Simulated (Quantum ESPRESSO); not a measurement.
# ZrO2 (Cubic zirconia): electronic free energy of the static lattice less the lowest against volume, fitted and tested on a withheld row

The database entry behind the starting cell differs from later determinations by our own check (about 0.5 % short), so it need not match the best structure at ambient conditions.

System: ZrO2 (Cubic zirconia), 1 Zr and 2 O in the cell, space group Fm-3m. From the study “ZrO2 (Cubic zirconia): a mode Grüneisen parameter, worked out”.

Method: DFT PBE, scalar-relativistic, plane waves, GBRV ultrasoft pseudopotentials (Quantum ESPRESSO 7.5). Settings shared by all rows: cutoff 55 Ry, 8×8×8 k-mesh, fixed occupations, SCF threshold 1.00e-12 Ry.

Each row is one run; the cell is scaled evenly and the fractional positions agree within 0.0002.

The table, with one value held back (times on 4 MPI ranks of Arm Neoverse V2, shared host):

| volume (Å³/atom) | electronic free energy of the static lattice less the lowest (meV/atom) | time |
| --- | --- | --- |
| 10.494 | 33.12 | 5.6 s |
| 10.829 | ? | 5.3 s |
| 11.164 | 0.00 | 6.6 s |
| 11.499 | 6.98 | 7.9 s |
| 11.833 | 26.66 | 7.8 s |

Q: Fit the rows given and predict the electronic free energy of the static lattice less the lowest at volume = 10.829 Å³/atom.

**Law.** Energy against volume follows the Birch–Murnaghan form, which is a polynomial in the Eulerian strain: second order (which fixes B′ at 4), a parabola in t = (V/11.164)^(−2/3) − 1. In symbols, E = c0 + c1 t + c2 t², with electronic free energy of the static lattice less the lowest in meV/atom.

**Fit.** Least squares on 4 rows gives c0 = 0.0069516, c1 = 5.0889 and c2 = 18540.3.

| volume (Å³/atom) | t | computed | fit | computed − fit |
| --- | --- | --- | --- | --- |
| 10.494 | 0.042123 | 33.12 | 33.119 | 0.001 |
| 11.164 | 0 | 0.00 | 0.007 | -0.007 |
| 11.499 | -0.019518 | 6.98 | 6.970 | 0.010 |
| 11.833 | -0.038056 | 26.66 | 26.664 | -0.004 |

The slope vanishes at t = -1.37e-4, so the minimum lies at V = 11.164 × (1 + t)^(−3/2) = 11.17 Å³/atom. There B = V d²E/dV² = (4/9)(1 + t)² (d²E/dt²) / V = 236 GPa.

**Prediction.** At volume = 10.829 Å³/atom, t = 0.020519, so the law predicts 7.917 meV/atom. The computed value is 7.88 meV/atom, 0.037 below the prediction. The row lies between fitted rows, so this is an interpolation.

[Hosts, paths, dates, database ids (printed as entryN), source tags and the programs' standing remarks are cut or masked in the printed files.]
